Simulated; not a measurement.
# Li3As (P6_3/mmc):V_As, thermodynamic levels from a 72-atom cell

Charge states of V_As in Li3As (P6_3/mmc), set against the band edges. Model: a cell of 72 host atoms with 1 As taken out.

Program: an electronic-structure code. Level of theory: place-levels on PBEsol runs: charge-transition levels and formation energies with image-charge correction and potential alignment at the atomic sites. Results are calculated unless marked as measured.

### Step 1. The starting structure

The cell holds 71 atoms: 54 Li and 17 As. Cell: a = 12.987 Å, b = 12.987 Å, c = 7.729 Å, α = 90.0°, β = 90.0°, γ = 120.0°. It derives from Li3As (space group P6_3/mmc). Nearest the centre at fractional (0.556, 0.444, 0.750): Li57 at 2.50 Å, Li34 at 2.50 Å, Li65 at 2.50 Å, Li37 at 2.59 Å, Li36 at 2.59 Å, Li27 at 2.81 Å, Li30 at 2.81 Å, Li58 at 2.81 Å.

Structure file:

```xyz
71
Lattice="12.9871 0.0000 0.0000 -6.4935 11.2472 0.0000 0.0000 0.0000 7.7292" Properties=species:S:1:pos:R:3 pbc="T T T"
Li    0.0000    0.0000    1.9323
Li    0.0000    0.0000    5.7969
Li    0.0000    2.4994    4.5188
Li    2.1645    1.2497    0.6542
Li    2.1645    1.2497    3.2104
Li    0.0000    2.4994    7.0750
As    0.0000    2.4994    1.9323
As    2.1645    1.2497    5.7969
Li   -2.1645    3.7491    1.9323
Li   -2.1645    3.7491    5.7969
Li   -2.1645    6.2484    4.5188
Li    0.0000    4.9987    0.6542
Li    0.0000    4.9987    3.2104
Li   -2.1645    6.2484    7.0750
As   -2.1645    6.2484    1.9323
As    0.0000    4.9987    5.7969
Li   -4.3290    7.4981    1.9323
Li   -4.3290    7.4981    5.7969
Li   -4.3290    9.9975    4.5188
Li   -2.1645    8.7478    0.6542
Li   -2.1645    8.7478    3.2104
Li   -4.3290    9.9975    7.0750
As   -4.3290    9.9975    1.9323
As   -2.1645    8.7478    5.7969
Li    4.3290    0.0000    1.9323
Li    4.3290    0.0000    5.7969
Li    4.3290    2.4994    4.5188
Li    6.4935    1.2497    0.6542
Li    6.4935    1.2497    3.2104
Li    4.3290    2.4994    7.0750
As    4.3290    2.4994    1.9323
As    6.4935    1.2497    5.7969
Li    2.1645    3.7491    1.9323
Li    2.1645    3.7491    5.7969
Li    2.1645    6.2484    4.5188
Li    4.3290    4.9987    0.6542
Li    4.3290    4.9987    3.2104
Li    2.1645    6.2484    7.0750
As    2.1645    6.2484    1.9323
Li    0.0000    7.4981    1.9323
Li    0.0000    7.4981    5.7969
Li    0.0000    9.9975    4.5188
Li    2.1645    8.7478    0.6542
Li    2.1645    8.7478    3.2104
Li    0.0000    9.9975    7.0750
As    0.0000    9.9975    1.9323
As    2.1645    8.7478    5.7969
Li    8.6581    0.0000    1.9323
Li    8.6581    0.0000    5.7969
Li    8.6581    2.4994    4.5188
Li   10.8226    1.2497    0.6542
Li   10.8226    1.2497    3.2104
Li    8.6581    2.4994    7.0750
As    8.6581    2.4994    1.9323
As   10.8226    1.2497    5.7969
Li    6.4935    3.7491    1.9323
Li    6.4935    3.7491    5.7969
Li    6.4935    6.2484    4.5188
Li    8.6581    4.9987    0.6542
Li    8.6581    4.9987    3.2104
Li    6.4935    6.2484    7.0750
As    6.4935    6.2484    1.9323
As    8.6581    4.9987    5.7969
Li    4.3290    7.4981    1.9323
Li    4.3290    7.4981    5.7969
Li    4.3290    9.9975    4.5188
Li    6.4935    8.7478    0.6542
Li    6.4935    8.7478    3.2104
Li    4.3290    9.9975    7.0750
As    4.3290    9.9975    1.9323
As    6.4935    8.7478    5.7969
```

The host's dielectric constants go in as inputs: (7.53, 7.53, 7.64) for the electrons alone, (12.05, 12.05, 12.19) with the ions, computed on the host (DFPT, PBEsol).

The cell's shortest repeat is 7.7 Å.

### Step 2. The runs of each charge state

A transition level is the Fermi level at which two charge states cost the same, so each charge needs its own total energy, at its own relaxed structure.

Random displacements of about 0.05 Å break the site symmetry at the start, so that the relaxation can reach a distorted minimum if there is one. Forces are taken at one point at (¼, ¼, ¼). The cell holds 1 electron fewer than the neutral one, with a uniform background that keeps it neutral on the whole.

One of the inputs; charge, spin and start change from state to state.

The input, qp1.relax/input.yaml:

```yaml
crystal:
  lattice:
    - [4.32903254, -3.0e-08, 0.0]
    - [-2.16451625, 3.74905217, 0.0]
    - [0.0, 0.0, 7.72919094]
  atoms:
    - { symbol: Li, position: [0.0, 0.0, 0.25] }
    - { symbol: Li, position: [0.0, 0.0, 0.75] }
    - { symbol: Li, position: [0.33333333, 0.66666667, 0.58463474] }
    - { symbol: Li, position: [0.66666667, 0.33333333, 0.08463474] }
    - { symbol: Li, position: [0.66666667, 0.33333333, 0.41536526] }
    - { symbol: Li, position: [0.33333333, 0.66666667, 0.91536526] }
    - { symbol: As, position: [0.33333333, 0.66666667, 0.25] }
    - { symbol: As, position: [0.66666667, 0.33333333, 0.75] }
  supercell: [3, 3, 1]
  defects: [{ vacancy: 39 }]
total_charge: 1
basis:
  ecutwfc: 420
  xc_grid: 2
hamiltonian:
  xc: pbesol
kpoints:
  mp_grid: { grid: [1, 1, 1], shift: [0.25, 0.25, 0.25] }
scf:
  occupations: { method: fixed }
  max_iter: 60
output:
  forces: true
  charged_corrections:
    epsilon: [7.53, 7.53, 7.64]
    static_epsilon: [12.05, 12.05, 12.19]
relax:
  f_tol: 0.02
  max_steps: 80
  random_displacement: { amplitude: 0.05, seed: 3319 }
checkpoint:
  write: "../qp1.relax.run"
  compress: false
  write_wavefunctions: true
  write_every: 100000
```

The run is started by

```
dft run input.yaml --threads 4 --pin off --max-ram 6594MiB --backend cpu --events-out ev --progress --plain --runs-dir out
```

The run of this state that the levels use, under PBEsol:

The input, qp1.point/input.yaml:

```yaml
crystal:
  checkpoint: "../qp1.relax.run"
  host: checkpoint
total_charge: 1
basis:
  ecutwfc: 420
  xc_grid: 2
hamiltonian:
  xc: pbesol
kpoints:
  mp_grid: { grid: [1, 1, 1], shift: [0.25, 0.25, 0.25] }
scf:
  occupations: { method: fixed }
  max_iter: 60
output:
  forces: true
  eigenvalues: true
  charged_corrections:
    epsilon: [7.53, 7.53, 7.64]
    static_epsilon: [12.05, 12.05, 12.19]
    defect_position: [0.555556, 0.444444, 0.75]
  eigenstates: { localisation: true }
  populations: true
  band_densities: [{ bands: [v1, v1] }, { bands: [c1, c1] }]
  write_density: true
  write_potential: true
  volumetric_format: npy
  elf: true
checkpoint:
  read: "../qp1.relax.run"
  write: "../qp1.point.run"
  compress: false
  write_wavefunctions: false
  write_every: 100000
```

Relaxations under PBEsol at one point at (¼, ¼, ¼); times on 4 threads of Arm Neoverse V2, shared host:

| charge | moment (μB) | occupations | outcome | steps | largest displacement against the far atoms (Å) | time |
| --- | --- | --- | --- | --- | --- | --- |
| 0 | 1 | fixed | converged | 5 | 0.25 | 2.3 min |
| +1 | 0 | fixed | converged | 4 | 0.26 | 52 s |
| +2 | 1 | fixed | converged | 6 | 0.36 | 2.5 min |
| +3 | 0 | fixed | converged | 15 | 0.68 | 2.8 min |

Single points under PBEsol at one point at (¼, ¼, ¼); times on 4 threads of Arm Neoverse V2, shared host:

| charge | moment (μB) | occupations | outcome | time |
| --- | --- | --- | --- | --- |
| 0 | 1 | fixed | converged | 39 s |
| +1 | 0 | fixed | converged | 16 s |
| +2 | 1 | fixed | converged | 40 s |
| +3 | 0 | fixed | converged | 15 s |

Distances (Å) from the ideal centre to the nearest atoms after relaxation with PBEsol:

| charge | moment (μB) | 1. | 2. | 3. | 4. | 5. | 6. |
| --- | --- | --- | --- | --- | --- | --- | --- |
| 0 | 1 | Li 2.30 | Li 2.30 | Li 2.31 | Li 2.56 | Li 2.57 | Li 3.01 |
| +1 | 0 | Li 2.37 | Li 2.37 | Li 2.37 | Li 2.57 | Li 2.57 | Li 3.03 |
| +2 | 1 | Li 2.48 | Li 2.49 | Li 2.49 | Li 2.63 | Li 2.63 | Li 3.15 |
| +3 | 0 | Li 2.68 | Li 2.69 | Li 2.70 | Li 2.71 | Li 2.73 | Li 3.01 |

### Step 3. Placing the levels, PBEsol

A charged cell interacts with its images and the background, and its potential has another zero than the host's. place-levels removes the first by a point-charge model, screened by the static dielectric constant since the ions have relaxed around the charge, and the second by comparing potentials at atoms far from the defect.

The host is a run of the defect-free crystal in the same cutoffs, grids and k-points, so that basis and sampling errors cancel in part in the differences. The host is run in a cell of 8 atoms on a matching mesh. Its band edges are searched through the zone by a band path, so the gap is smaller than, or equal to, that on the mesh. Chemical potentials are energies per atom of As (grey arsenic (A7)), run with the same functional and cutoff.

The input, levels.point.yaml:

```yaml
host:
  run: host.point.run
states: [q0_M1.point.run, qp1.point.run, qp2_M1.point.run, qp3.point.run]
geometry_from:
  q0_M1.point.run: q0_M1.relax.run
  qp1.point.run: qp1.relax.run
  qp2_M1.point.run: qp2_M1.relax.run
  qp3.point.run: qp3.relax.run
  host.point.run: host.relax.run
chemical_potentials:
  As:
    energy: -4813.023712
    dataset: <sha256 of the dataset>
```

The run is started by

```
dft place-levels levels.point.yaml -- --threads 4 --pin off --max-ram 6594MiB
```

Numbers of over 12 decimals in the logs are rounded to 6 here.

What it wrote:

```text
[... repeated set-up lines and file paths are left out, and long positions are rounded to six places ...]
(+3/+2) 0.000 eV beneath the valence edge (-0.905 eV without the band-filling correction), in the valence band; not on the lower envelope
(+2/+1) 0.243 eV beneath the valence edge (-0.362 eV without the band-filling correction), in the valence band; not on the lower envelope
(+1/0) 0.612 eV above the valence edge (+0.911 eV without the band-filling correction), in the conduction band
(+3/+1) 0.122 eV beneath the valence edge (-0.633 eV without the band-filling correction), in the valence band: charges between them are lowest nowhere
formation energy of charge +3: +3.185 eV with the Fermi level at the valence edge
formation energy of charge +2: +3.184 eV with the Fermi level at the valence edge
formation energy of charge +1: +2.941 eV with the Fermi level at the valence edge
formation energy of charge 0: +3.553 eV with the Fermi level at the valence edge
  edges by pbesol, gap 0.554 eV; the host is sampled to repeats of 15.11 Å
  the defect's cells are sampled to repeats of 15.11 Å, like sampling
  charge +3: -92844.4243 eV with its correction of +0.891 eV, at epsilon [12.05, 12.05, 12.19], aligned at sites: -0.1594 eV, mean over 60 atomic sites at or beyond 3.86 Å from the host's site at [0.5556, 0.4444, 0.7500] by the defect at [0.5556, 0.4444, [...]
  charge +2: -92840.8963 eV with its correction of +0.248 eV, at epsilon [12.05, 12.05, 12.19], aligned at sites: -0.1805 eV, mean over 60 atomic sites at or beyond 3.86 Å from the host's site at [0.5556, 0.4444, 0.7500] by the defect at [0.5556, 0.4444, [...]
  charge +1: -92836.8256 eV with its correction of -0.094 eV, at epsilon [12.05, 12.05, 12.19], aligned at sites: -0.2462 eV, mean over 60 atomic sites at or beyond 3.86 Å from the host's site at [0.5556, 0.4444, 0.7500] by the defect at [0.5556, 0.4444, [...]
  charge 0: +0.000 eV for its dipole among its images, +0.000 omitted
  of states[3] (qp3.point.run): how wide its charge is, is not read beside other atoms or cores, and a band state would take no correction. [...]
  of states[2] (qp2_M1.point.run): how wide its charge is, is not read beside other atoms or cores, and a band state would take no correction. [...]
  of states[1] (qp1.point.run): how wide its charge is, is not read beside other atoms or cores, and a band state would take no correction. [...]
  of states[0] (q0_M1.point.run): a band-filling correction moves a carrier to the host's band edge, which changes its energy by -0.300 eV
```

It took 0.25 s on 4 threads of Arm Neoverse V2, shared host.

Under PBEsol the gap is 0.55 eV, (+3/+2) 0.00 (with band filling), (+2/+1) -0.24 (outside the gap) (with band filling), (+1/0) 0.61 (outside the gap) (with band filling) eV.

Levels between the charges placed, in eV above the valence top:

|  | gap (eV) | (+3/+2) | (+2/+1) | (+1/0) |
| --- | --- | --- | --- | --- |
| PBEsol | 0.55 | 0.00 | -0.24 | 0.61 |

Corrections by state:

| charge | moment (μB) | image terms and alignment (eV) | band filling (eV) | ε used | over the lowest of its charge, as the program ranks them, band filling apart (eV) |
| --- | --- | --- | --- | --- | --- |
| +3 | 0.0 | 0.891 | -1.023 | principal values (12.05, 12.05, 12.19) | 0.000 |
| +2 | 1.0 | 0.248 | -0.119 | principal values (12.05, 12.05, 12.19) | 0.000 |
| +1 | 0.0 | -0.094 | - | principal values (12.05, 12.05, 12.19) | 0.000 |
| 0 | 1.0 | 0.000 | -0.300 | - | 0.000 |

From the program's caveats on the states, each cut to its opening words:

- charge +3, +2 (1 μB), +1: how wide its charge is, is not read beside other atoms or cores, and a band state would take no correction
- charge +3: a band-filling correction moves a carrier to the host's band edge, which changes its energy by -1.023 eV
- charge +3: its alignment with the host at atomic sites is doubtful: the mean over the far sites moves by +0.0800 eV from their farther parts to their nearer, more than [...]
- charge +3: the far atoms show a dipole or second moment of the defect's charge, for which the correction takes or leaves out 0.198 eV: further moments aren't read, and [...]
- charge +2 (1 μB): a band-filling correction moves a carrier to the host's band edge, which changes its energy by -0.119 eV
- charge +2 (1 μB): its alignment with the host at atomic sites is doubtful: the mean over the far sites moves by +0.0532 eV from their farther parts to their nearer, more than [...]
- charge +2 (1 μB): the far atoms show a dipole or second moment of the defect's charge, for which the correction takes or leaves out 0.102 eV: further moments aren't read, and [...]
- charge +2 (1 μB): flagged: stability check not made
- charge 0 (1 μB): a band-filling correction moves a carrier to the host's band edge, which changes its energy by -0.300 eV

Formation energies (eV), elemental references (Δμ(As) = 0.00 eV):

| charge | Fermi level at the valence top | at the conduction bottom |
| --- | --- | --- |
| +3 | 3.18 | 4.85 |
| +2 | 3.18 | 4.29 |
| +1 | 2.94 | 3.50 |
| 0 | 3.55 | 3.55 |

### Step 4. place-levels, LDA

LDA on the same structure is run to see how far the result rests on the functional, though not on the errors that semilocal functionals share.

The input, qp1.lda/input.yaml:

```yaml
crystal:
  checkpoint: "../qp1.relax.run"
  host: checkpoint
total_charge: 1
basis:
  ecutwfc: 420
  xc_grid: 2
hamiltonian:
  xc: lda
kpoints:
  mp_grid: { grid: [1, 1, 1], shift: [0.25, 0.25, 0.25] }
scf:
  occupations: { method: fermi_dirac, width: 0.01 }
  max_iter: 60
output:
  forces: true
  eigenvalues: true
  charged_corrections:
    epsilon: [7.53, 7.53, 7.64]
    static_epsilon: [12.05, 12.05, 12.19]
    defect_position: [0.555556, 0.444444, 0.75]
checkpoint:
  write: "../qp1.lda.run"
  compress: false
  write_wavefunctions: false
  write_every: 100000
```

Elapsed: 20 s, on 4 threads; peak memory 1.8 GiB.

The input, levels.lda.yaml:

```yaml
host:
  run: host.lda.run
states: [q0_M1.lda.run, qp1.lda.run, qp2_M1.lda.run, qp3.lda.run]
geometry_from:
  q0_M1.lda.run: q0_M1.relax.run
  qp1.lda.run: qp1.relax.run
  qp2_M1.lda.run: qp2_M1.relax.run
  qp3.lda.run: qp3.relax.run
  host.lda.run: host.relax.run
chemical_potentials:
  As:
    energy: -4773.673009
    dataset: <sha256 of the dataset>
```

The run is started by

```
dft place-levels levels.lda.yaml -- --threads 4 --pin off --max-ram 6594MiB
```

What it wrote:

```text
[...]
formation energy of charge +3: +3.265 eV with the Fermi level at the valence edge
formation energy of charge +2: +3.172 eV with the Fermi level at the valence edge
formation energy of charge +1: +3.106 eV with the Fermi level at the valence edge
formation energy of charge 0: +3.727 eV with the Fermi level at the valence edge
  edges by lda, gap 0.566 eV; the host is sampled to repeats of 15.11 Å
[... the lines on each state left out ...]
```

It took 0.24 s on 4 threads.

Under LDA the gap is 0.57 eV, (+3/+2) -0.09 (outside the gap) (with band filling), (+2/+1) -0.07 (outside the gap) (with band filling), (+1/0) 0.62 (outside the gap) (with band filling) eV; the stage before (PBEsol) gave a gap of 0.55 eV and levels within 0.18 eV of these.

### Step 5. Side by side

Levels between neighbouring charges, in eV above each run's own valence top:

|  | gap (eV) | (+3/+2) | (+2/+1) | (+1/0) | CPU time a state at this stage (restarts are quicker than cold starts) |
| --- | --- | --- | --- | --- | --- |
| PBEsol, (¼, ¼, ¼) | 0.55 | 0.00 | -0.24 | 0.61 | 1.8 min |
| LDA on PBEsol structures, (¼, ¼, ¼) | 0.57 | -0.09 | -0.07 | 0.62 | 2.3 min |

### Step 6. Outcome

| Property | Result |
| --- | --- |
| gap of the host | 0.55 eV (PBEsol) |
| level (plus 3/plus 2) | 0.00 eV below the valence top, not a change between lowest states (-0.90 eV above the valence top without the band-filling term) |
| level (plus 2/plus 1) | 0.24 eV below the valence top, not a change between lowest states (-0.36 eV above the valence top without the band-filling term) |
| level (plus 1/0) | 0.61 eV above the valence top, past the conduction bottom (0.91 eV above the valence top without the band-filling term) |
| lowest of the charges placed, just above the valence top (0.02 eV) | +1 |
| lowest of the charges placed, just below the conduction bottom (0.02 eV) | +1 |
| lowest formation energy at mid-gap of the charges run, elemental references | 3.22 eV |

**Reading.** Of the charges placed (0, +1, +2 and +3), +1 is the lowest from 0.02 eV above the valence top to 0.02 eV below the conduction bottom, a gap of 0.55 eV. Charges below 0 were not placed, so these runs say nothing of levels that involve them. States placed: +3 at 0 μB; +2 at 1 μB; +1 at 0 μB; 0 at 1 μB. Other spin states or structures, where not listed, weren't placed. The program finds carriers beyond a band edge of the host and adds a band-filling term at charge 0 (-0.30 eV), +2 (-0.12 eV) and +3 (-1.02 eV); steps to such a charge show no bound level, and a defect level inside a band would be read the same way. Charge +3 ran without spin polarisation alone, with filled and empty levels under 1 eV apart; a triplet, if lower, would move its levels. The program doubts the alignment of potentials for at least one state, a sign that the cell is small. Keep in mind: one k-point off the zone centre stands for the whole zone; the images are only 7.7 Å apart; PBEsol makes the gap too small and tends to spread out bound carriers.

[Logs are printed without paths, hosts, clocks, repeated set-up lines and the standing remarks that a program may print on its own settings, such as how far it seeks lower states.]

[Hosts, paths, dates, database ids (printed as entryN), source tags and the programs' standing remarks are cut or masked in the printed files.]

[Where a table of states has a column of steps, it counts the stored structures, which are thinned; the runs took as many ionic steps or more.]

[A defect's name tells the site on which it was built; relaxed atoms can leave that site.]

[For some hosts the program warned that the k-mesh of the response run may be too coarse for force constants and the static dielectric constant; such warnings are not shown here.]
